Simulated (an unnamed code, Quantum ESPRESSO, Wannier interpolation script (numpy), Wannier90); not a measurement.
## CrPdO2: anomalous Hall and Nernst conductivities from Wannier functions

How large a transverse current does the Berry curvature of CrPdO2 drive, and how does it follow the filling?

Method: PBE with U = 3.5 eV on Cr, plane waves, spinors with spin–orbit coupling; Wannier interpolation on the unnamed code's states.

## Step 1: Starting point

It takes space group R-3m (No. 166, trigonal). The conventional cell has a = 2.944 Å, b = 2.944 Å, c = 18.058 Å, α = 90.00°, β = 90.00°, γ = 120.00°. Nearest to Cr lie 6 O at 1.97 Å. Nearest to Pd lie 2 O at 2.01 Å. O has 3 Cr at 1.97 Å and 1 Pd at 2.01 Å nearest. Farther neighbours and most contacts between anions are not listed.

The cell is taken from the Materials Project. The cell comes from a database of computed structures and need not be a phase that has been made.

## Step 2: SCF on spinors

Anomalous and spin Hall currents need spin–orbit coupling here, so the states are spinors from the start. The run fixes the density and the energy scale for the windows of the Wannier step. With the coupling on, the direction of the moments lowers the symmetry and decides which components may be finite. A path through the zone is solved too, as a test for the model.

Starting order: parallel moments, majority spin along (0.00, 0.00, 1.00).

input.yaml

```yaml
crystal:
  lattice:
    - [1.4720562901, 0.8498920953, 6.0193976397]
    - [-1.4720562901, 0.8498920953, 6.0193976397]
    - [0.0, -1.6997841907, 6.0193976397]
  atoms:
    - { symbol: Cr, position: [0.5, 0.5, 0.5], spin: 3.0, spin_axis: [0.0, 0.0, 1.0] }
    - { symbol: Pd, position: [0.0, 0.0, 0.0] }
    - { symbol: O, position: [0.88867409, 0.88867409, 0.88867409] }
    - { symbol: O, position: [0.11132591, 0.11132591, 0.11132591] }
kpoints:
  mp_grid: { grid: [8, 8, 8] }
  band_path:
    path:
      - [0.0, 0.0, 0.0]
      - [0.5, 0.5, 0.5]
      - [0.820043172, 0.179956828, 0.5]
      - [0.5, -0.179956828, 0.179956828]
      - [0.5, 0.0, 0.0]
      - [0.0, 0.0, 0.0]
    npoints: 15
scf:
  occupations: { method: fermi_dirac, width: 0.05 }
  n_extra_bands: 14
  max_iter: 120
hamiltonian:
  xc: pbe
  pseudopotentials: { kind: nc_fr }
  hubbard: { sites: [{ species: Cr, l: d, u_eff: 3.5 }] }
magnetization:
  noncollinear: true
  spin_orbit: true
basis:
  ecutwfc: 1020.0
output:
  write_bands: true
  eigenvalues: true
checkpoint:
  write: ck
```

Run with:

```sh
dft run input.yaml --threads 4 --pin off --max-ram 9216MiB --backend cpu --events-out ev --progress --plain --runs-dir out
```

Numbers of over 12 decimals in the logs are rounded to 6 here.

The program printed:

```text
Warning: basis.ecutwfc = 1020 eV is below the records' recommended 1278.935154 eV, and the density's cutoff is lower with it unless basis.ecutrho_ratio is high enough to keep the records' density cutoff: compare with a run at a higher cutoff
basis.fft_grid_basis auto: the FFT boxes are laid along the combinations [[1, 0, -1], [0, 1, -1], [0, 0, 1]] of the cell's own vectors, 2.944, 2.944 and 6.255 Å long. The dense box has 32×32×72 points. Along the cell's own vectors, as sized, it would have 72×72×72, 5.06 times as many. Of the 6 symmetry operations that the crystal satisfies within crystal.symmetry.tolerance (time reversal apart; of a slab, those that  [...]
scf.n_extra_bands = 14 over 44 filled bands (N_el = 44.0): the run solves 58 bands
Engine: dft, aarch64-unknown-linux-gnu
Pseudopotentials: kind: nc_fr
Pseudopotential: Cr, nc_fr, valence charge 14, recommended cutoff 1278.935154 eV (normal), Cr.nc_fr.paw (PseudoDojo's, or run here from an input of PseudoDojo's: the run reads no file of this project's for it)
Pseudopotential: Pd, nc_fr, valence charge 18, recommended cutoff 1115.666836 eV (normal), Pd.nc_fr.paw (PseudoDojo's, or run here from an input of PseudoDojo's: the run reads no file of this project's for it)
Pseudopotential: O, nc_fr, valence charge 6, recommended cutoff 1142.878222 eV (normal), O.nc_fr.paw (PseudoDojo's, or run here from an input of PseudoDojo's: the run reads no file of this project's for it)
Functional definition: PBE
  parameter kappa = 0.804
  parameter beta = 0.066725
  exchange = pbe_x(kappa = kappa, mu = beta*pi^2/3)
  correlation = pbe_c(beta = beta)
Crystal: 4 atoms, lattice volume = 45.185 Å³
Basis set: ecut = 1020 eV, 3361 PW (Γ), FFT grids on a1−a3, a2−a3, a3
Bands: 58, of which v1, the nominal top of the filled ones, is band 44 counted from 1 (43 counted from 0)
Symmetry: 6 space group operations + 6 with time reversal
Magnetic group: BNS 166.101 (UNI 1331), of the structure as read, at distance tolerance 3.6e-5 Å
k-points: 65 of 512 (time reversal used)
Projection manifold: j_resolved (fully-relativistic pseudo-atomic orbitals)
Non-local potential: Cr, projectors of the file, l = 0: 2, l = 1: 4, l = 2: 4
Non-local potential: Pd, projectors of the file, l = 0: 2, l = 1: 4, l = 2: 4
Non-local potential: O, projectors of the file, l = 0: 2, l = 1: 4, l = 2: 2
Initial density: superposition of atomic densities (chi_scale 0.1, normalization cell, long waves kept (reshape's long-wave potential 0.22 eV rms))
Starting moments: Σ|m| = 3 μB on 1 of 4 sites
Initial wavefunctions: pseudopotential atomic-orbital guess
Functional: x = pbe(κ = 0.804, μ = 0.219515), c = pbe(β = 0.066725)
SCF iter   1: F=—  HF=-7007.259060 eV  |F-HF|=—  |Δ(HF+E_count)|=         —  Δρ=1.56e-1  dr2=1.59e1  dr2_m=1.11e0  ethr=3.10e-3  |M|=3.33e0 ∫|m|=3.92e0 μB  |m|>n=0.0e0 m-floor=0.0e0 τ_xc=0.0e0 mc-row=0.0e0  β_m=1.00  ⟨swp⟩=10.2  Hψ=23218  notcnv=0  defer=109
preconditioner: auto → Kerker (q_TF=auto, 2.716 Å⁻¹)  [metal: Δε(μ)=0.014 eV  Ē_g=10.710 eV  σ=0.050 eV  W_gap=0.07  n_scr=16 (ndim 8)  ℏωp=29.2 eV  f_vac=0.000  D(μ)=2.72/eV (n_scr^D=30)]
spin=Noncollinear: Kerker preconditioning applied to the charge; magnetization (m_x, m_y, m_z) channels mix plain (no charge-response kernel on spin).
SCF iter   2: F=—  HF=-7006.802857 eV  |F-HF|=—  |Δ(HF+E_count)|=   4.56e-1  Δρ=8.77e-2  dr2=1.07e0  dr2_m=3.70e-1  ethr=3.10e-3  |M|=2.87e0 ∫|m|=3.56e0 μB  |m|>n=0.0e0 m-floor=0.0e0 τ_xc=9.0e-4 mc-row=0.0e0  β_m=0.30  ⟨swp⟩=3.8  Hψ=8211  notcnv=0  defer=214
SCF iter   3: F=—  HF=-7006.962045 eV  |F-HF|=—  |Δ(HF+E_count)|=   1.59e-1  Δρ=6.02e-2  dr2=4.53e-1  dr2_m=2.16e-1  ethr=2.43e-3  |M|=2.88e0 ∫|m|=3.51e0 μB  |m|>n=0.0e0 m-floor=0.0e0 τ_xc=2.5e-3 mc-row=0.0e0  β_m=0.30  ⟨swp⟩=2.1  Hψ=4936  notcnv=0  defer=240
SCF iter   4: F=—  HF=-7007.047790 eV  |F-HF|=—  |Δ(HF+E_count)|=   8.57e-2  Δρ=2.92e-2  dr2=6.10e-2  dr2_m=8.81e-2  ethr=1.03e-3  |M|=2.88e0 ∫|m|=3.50e0 μB  |m|>n=0.0e0 m-floor=0.0e0 τ_xc=4.2e-3 mc-row=0.0e0  β_m=1.00  ⟨swp⟩=3.0  Hψ=6747  notcnv=0  defer=279
SCF iter   5: F=—  HF=-7007.170769 eV  |F-HF|=—  |Δ(HF+E_count)|=   1.23e-1  Δρ=1.77e-2  dr2=1.02e-1  dr2_m=1.45e-2  ethr=1.39e-4  |M|=2.87e0 ∫|m|=3.39e0 μB  |m|>n=0.0e0 m-floor=0.0e0 τ_xc=5.4e-3 mc-row=0.0e0  β_m=0.30  ⟨swp⟩=3.0  Hψ=8227  notcnv=0  defer=276
SCF iter   6: F=—  HF=-7007.205089 eV  |F-HF|=—  |Δ(HF+E_count)|=   3.43e-2  Δρ=8.96e-3  dr2=2.16e-2  dr2_m=8.33e-3  ethr=1.39e-4  |M|=2.88e0 ∫|m|=3.37e0 μB  |m|>n=0.0e0 m-floor=0.0e0 τ_xc=6.7e-3 mc-row=0.0e0  β_m=0.30  ⟨swp⟩=2.5  Hψ=6070  notcnv=0  defer=276
Mixer restart at iter 6: flushing history
spin-set hold released at iteration 6 (site moments contracting): the magnetisation degrees of freedom join the quasi-Newton model from the next iteration; the mixer history was flushed
SCF iter   7: F=—  HF=-7007.228981 eV  |F-HF|=—  |Δ(HF+E_count)|=   2.39e-2  Δρ=7.78e-3  dr2=8.58e-3  dr2_m=6.29e-3  ethr=4.90e-5  |M|=2.88e0 ∫|m|=3.35e0 μB  |m|>n=0.0e0 m-floor=0.0e0 τ_xc=7.9e-3 mc-row=0.0e0  β_m=0.65  ⟨swp⟩=2.0  Hψ=5905  notcnv=0  defer=276
SCF iter   8: F=—  HF=-7007.262272 eV  |F-HF|=—  |Δ(HF+E_count)|=   3.33e-2  Δρ=4.10e-3  dr2=1.10e-3  dr2_m=1.74e-3  ethr=1.95e-5  |M|=2.89e0 ∫|m|=3.26e0 μB  |m|>n=0.0e0 m-floor=0.0e0 τ_xc=1.2e-2 mc-row=0.0e0  β_m=0.82  ⟨swp⟩=2.5  Hψ=7210  notcnv=0  defer=273
SCF iter   9: F=—  HF=-7007.263621 eV  |F-HF|=—  |Δ(HF+E_count)|=   1.35e-3  Δρ=1.06e-3  dr2=3.17e-4  dr2_m=1.16e-4  ethr=2.49e-6  |M|=2.90e0 ∫|m|=3.23e0 μB  |m|>n=0.0e0 m-floor=0.0e0 τ_xc=1.4e-2 mc-row=0.0e0  β_m=0.91  ⟨swp⟩=2.5  Hψ=7176  notcnv=0  defer=274
SCF iter  10: F=—  HF=-7007.263692 eV  |F-HF|=—  |Δ(HF+E_count)|=   7.10e-5  Δρ=1.88e-4  dr2=7.80e-6  dr2_m=3.75e-6  ethr=7.21e-7  |M|=2.90e0 ∫|m|=3.22e0 μB  |m|>n=0.0e0 m-floor=0.0e0 τ_xc=1.4e-2 mc-row=0.0e0  β_m=0.96  ⟨swp⟩=2.2  Hψ=5602  notcnv=0  defer=274
SCF iter  11: F=—  HF=-7007.264015 eV  |F-HF|=—  |Δ(HF+E_count)|=   3.23e-4  Δρ=8.64e-5  dr2=4.69e-6  dr2_m=2.99e-7  ethr=1.77e-8  |M|=2.90e0 ∫|m|=3.22e0 μB  |m|>n=0.0e0 m-floor=0.0e0 τ_xc=1.5e-2 mc-row=0.0e0  β_m=0.91  ⟨swp⟩=3.0  Hψ=6637  notcnv=0  defer=274
SCF iter  12: F=—  HF=-7007.264015 eV  |F-HF|=—  |Δ(HF+E_count)|=   6.31e-7  Δρ=2.82e-5  dr2=6.58e-7  dr2_m=2.02e-8  ethr=1.07e-8  |M|=2.90e0 ∫|m|=3.22e0 μB  |m|>n=0.0e0 m-floor=0.0e0 τ_xc=1.5e-2 mc-row=0.0e0  β_m=0.96  ⟨swp⟩=2.1  Hψ=5308  notcnv=0  defer=274
SCF iter  13: F=—  HF=-7007.264014 eV  |F-HF|=—  |Δ(HF+E_count)|=   1.03e-7  Δρ=2.04e-5  dr2=4.44e-7  dr2_m=5.43e-9  ethr=1.50e-9  |M|=2.90e0 ∫|m|=3.22e0 μB  |m|>n=0.0e0 m-floor=0.0e0 τ_xc=1.5e-2 mc-row=0.0e0  β_m=0.91  ⟨swp⟩=2.0  Hψ=6088  notcnv=0  defer=274
SCF iter  14: F=-7007.264014 eV  HF=-7007.264014 eV  |F-HF|=1.84e-8  |Δ(HF+E_count)|=   7.21e-8  Δρ=5.48e-6  dr2=2.84e-8  dr2_m=2.47e-9  ethr=2.27e-10  |M|=2.90e0 ∫|m|=3.22e0 μB  |m|>n=0.0e0 m-floor=0.0e0 τ_xc=1.5e-2 mc-row=0.0e0  ⟨swp⟩=11.9  Hψ=17179  notcnv=0
SCF 1 converged in 14 iterations: F = -7007.264014 eV  dr2 = 2.84e-8
NSCF: frozen V_eff on 76 k-points
SCF converged after 14 iterations
Magnetization: |M| = 2.8975 μB,  M = (-0.0000, -0.0000, +2.8975) μB
Absolute magnetization: 3.2191 μB (∫|m|)
  site 0: m = (-0.0000, -0.0000, +2.4636) μB, |m| = 2.4636 μB  (R = 0.81 Å)
  site 1: m = (-0.0000, +0.0000, -0.0401) μB, |m| = 0.0401 μB  (R = 0.83 Å)
  site 2: m = (+0.0000, +0.0000, -0.0407) μB, |m| = 0.0407 μB  (R = 0.81 Å)
  site 3: m = (-0.0000, +0.0000, -0.0407) μB, |m| = 0.0407 μB  (R = 0.81 Å)
Free energy (F): -7007.264014 eV
Harris-Foulkes:  -7007.264014 eV  (|F-HF|=1.84e-8)
Internal energy: -7007.253006 eV  (E = F + TS)
E sigma→0 (E₀):  -7007.258510 eV
Entropy (-TS):   -0.011009 eV (-2.752 meV/atom)
Fermi energy:    13.511195 eV
--- Per-component energies (eV) ---
  E_band       = -431.587649
  E_kinetic    = 2899.995239
  E_local      = -5252.462301  (includes V_loc(G=0)·N_el)
  E_nonlocal   = -283.636971
  E_hartree    = 1653.517327
  E_xc         = -1164.745153
  E_vxc        = -1098.729186  (∫ρ·V_xc dr)
  E_hubbard    = 1.907626  (on-site DFT+U / exact-exchange correction)
  E_vhub       = -3.794598  (the Hubbard potential's part of the band-sum identity)
  E_ewald      = -4861.828773
  E_smearing   = -0.011009  (= −TS)
  E_closure    = 0.000000  (closes the sum)
  Σ components = -7007.264014   (vs F -7007.264014, Δ=0.00e0)
--- Hubbard shell moments (per corrected site; Tr N, ν in electrons; μ in μ_B) ---
  shell 0: Tr N=4.3485  μ_S=(-0.0000, -0.0000, +2.9290)  μ_L=(+0.0000, +0.0000, -0.0268)  μ=(+0.0000, -0.0000, +2.9022)  ν=0.0197 along (-0.000, -0.000, +1.000)
--- Band table (eV; the first three rows and the last of 65) ---
  k-point 0: bands = [... 40 lower, 11.9042, 12.2850, 12.3150, 12.5003, 12.5330, 15.9699, 16.5631, 17.0012, ... 10 higher]
  k-point 1: bands = [... 40 lower, 11.9628, 12.2036, 12.2596, 12.4904, 12.5743, 16.1540, 16.5851, 16.8806, ... 10 higher]
  k-point 2: bands = [... 40 lower, 12.2508, 12.3003, 12.3467, 12.5435, 12.7824, 16.2063, 16.6129, 16.7996, ... 10 higher]
  k-point 64: bands = [... 40 lower, 12.3650, 12.9444, 12.9895, 13.1268, 13.1695, 16.7723, 16.7864, 17.0577, ... 10 higher]
Occupation matrices written to <dir>
```

It took 95 s on 4 threads of Arm Neoverse V1, shared host; peak memory 1.9 GiB.

Reading the cycles: dr2 is the Hartree energy of the density residual (eV), the measure of convergence; HF is the Harris–Foulkes estimate of the energy, which meets the free energy F at convergence.

Read from the output:

```yaml
fermi_energy: 13.51 eV
magnetization: 2.898 μB
```

Spin moment about the atom, smooth weight 0.5 Å wide by atom:

```csv
atom,x (μB),y (μB),z (μB),size
Cr1,0.00,0.00,2.67,2.67
Pd2,0.00,0.00,-0.04,0.04
O3,0.00,0.00,0.37,0.37
O4,0.00,0.00,0.37,0.37
```

The run ends ferromagnetic, in the typed pattern.

The cutoff lies under the one recommended for these potentials, to save time; total energies need not be converged at it.

## Step 3: Wannier functions

The dense sums are done on a tight-binding model made from this coarse mesh. The frozen window covers the Fermi energy, where the model has to be best; the outer window reaches high to give the trial orbitals states to project on.

Trial orbitals: Cr 4s, Cr 3d, Pd 5s, Pd 4d, O 2s and O 2p (40 spinor functions). The windows are counted from the Fermi energy of the run before: outer to 15.6 eV above it, frozen to 3.0 eV.

input.yaml, the sections that differ from step 2:

```yaml
kpoints:
  mp_grid: { grid: [8, 8, 8] }
checkpoint:
  read: ck
  post_process_only: true
output:
  wannier:
    kmesh: [5, 5, 5]
    projections:
      - { species: Cr, l: s, shell: 4 }
      - { species: Cr, l: d, shell: 3 }
      - { species: Pd, l: s, shell: 5 }
      - { species: Pd, l: d, shell: 4 }
      - { species: O, l: s, shell: 2 }
      - { species: O, l: p, shell: 2 }
    seedname: w
    disentanglement: { window: [-6.58, 29.15], frozen_window: [-6.58, 16.51] }
# crystal, scf, hamiltonian, magnetization, basis: as in step 2
```

The program printed:

```text
[...]
Pd: the file doesn't list 5s, so it is added from the neutral free atom
[...]
davidson cushion auto → off  (block headroom 14 ≥ Hubbard manifold empty extent 5; pin scf.eigensolver.cushion to override)
Crystal: 4 atoms, lattice volume = 45.185 Å³
Basis set: ecut = 1020 eV, 3361 PW (Γ), FFT grids on a1−a3, a2−a3, a3
Bands: 58, of which v1, the nominal top of the filled ones, is band 44 counted from 1 (43 counted from 0)
Symmetry: 6 space group operations + 6 with time reversal
[...]
k-points: 65 of 512 (time reversal used)
Projection manifold: j_resolved (fully-relativistic pseudo-atomic orbitals)
[...]
Stability of the state it starts from, as read at its close in the noncollinear treatment: not read negative (Ritz values of 1 − χ₀K, real part plus size of imaginary part, from 0.59 to 0.62, by its mixing steps under the symmetry group of the SCF that read it)
Starting moments: Σ|m| = 3 μB on 1 of 4 sites; this step starts from the density that it was given
[...]
NSCF: frozen V_eff on 65 k-points
SCF 1: post-processed at a frozen density
[...]
WARN: eigensolver did not converge (k=7): 2 band(s) unlocked after 20 sweeps at ethr=2.47e-12 eV (storage-precision floor; scheduled 1.00e-12 eV) (lowest unlocked band 56, counted from 0; max residual 4.49e-4 eV among the unlocked bands, 4.49e-4 eV over every band; other slots of this pass that fall short are told together in one closing line; warning suppressed until the next SCF loop or pass starts)
WARN: eigensolver did not converge in 65 slots of this pass, the one above among them; of largest residual over every band (k=82): 2 band(s) unlocked (lowest unlocked band 56, counted from 0; max residual 5.91e-3 eV among the unlocked bands, 5.91e-3 eV over every band); of lowest unlocked band (k=7): band 56
[...]
post-processed at a frozen density (a non-self-consistent diagonalisation pass)
Frozen density: held to its close (this run's Kohn–Sham map moves it by 1.001 times the closing residual that it is held to, a close tighter than 2.5e-8 e/Å³ being held as that figure; up to 4 times is held)
Magnetization: |M| = 2.8975 μB,  M = (+0.0000, -0.0000, +2.8975) μB
Absolute magnetization: 3.2191 μB (∫|m|)
  site 0: m = (+0.0000, -0.0000, +2.4636) μB, |m| = 2.4636 μB  (R = 0.81 Å)
  site 1: m = (+0.0000, +0.0000, -0.0401) μB, |m| = 0.0401 μB  (R = 0.83 Å)
  site 2: m = (-0.0000, +0.0000, -0.0407) μB, |m| = 0.0407 μB  (R = 0.81 Å)
  site 3: m = (-0.0000, +0.0000, -0.0407) μB, |m| = 0.0407 μB  (R = 0.81 Å)
Free energy (F): -7007.264014 eV
[...]
Internal energy: -7007.253006 eV  (E = F + TS)
E sigma→0 (E₀):  -7007.258510 eV
Entropy (-TS):   -0.011009 eV (-2.752 meV/atom)
Fermi energy:    13.511195 eV
[...]
--- Hubbard shell moments (per corrected site; Tr N, ν in electrons; μ in μ_B) ---
[...]
--- Band table (eV; the first three rows and the last of 65) ---
  k-point 0: bands = [... 40 lower, 11.9042, 12.2850, 12.3150, 12.5003, 12.5330, 15.9699, 16.5631, 17.0012, ... 10 higher]
  k-point 1: bands = [... 40 lower, 11.9628, 12.2036, 12.2596, 12.4904, 12.5743, 16.1540, 16.5851, 16.8806, ... 10 higher]
  k-point 2: bands = [... 40 lower, 12.2508, 12.3003, 12.3467, 12.5435, 12.7824, 16.2063, 16.6129, 16.7996, ... 10 higher]
  k-point 64: bands = [... 40 lower, 12.3650, 12.9444, 12.9895, 13.1268, 13.1695, 16.7723, 16.7864, 17.0577, ... 10 higher]
```

It took 5.2 min on 4 threads; peak memory 3.1 GiB.

The run warns that some states missed the solver's threshold; the test on the path below shows whether that reached the model.

The run wrote the overlaps, projections and energies for the next step.

[end of part 1 of 2]

[Logs and program files are shortened in this print: banners, set-up blocks, solver, clock and traceback lines can be left out without a mark of their own.]

[Logs are printed without paths, hosts, clocks, repeated set-up lines and the standing remarks that a program may print on its own settings, such as how far it seeks lower states.]

[Hosts, paths, dates, database ids (printed as entryN), source tags and the programs' standing remarks are cut or masked in the printed files.]

[Where a cell is said to come from a database of computed structures, the database is the Materials Project.]

[Lattice constants of own cells that a recipe calls measured were typed without a cited source.]

[This study's Quantum ESPRESSO runs used version 7.5.]
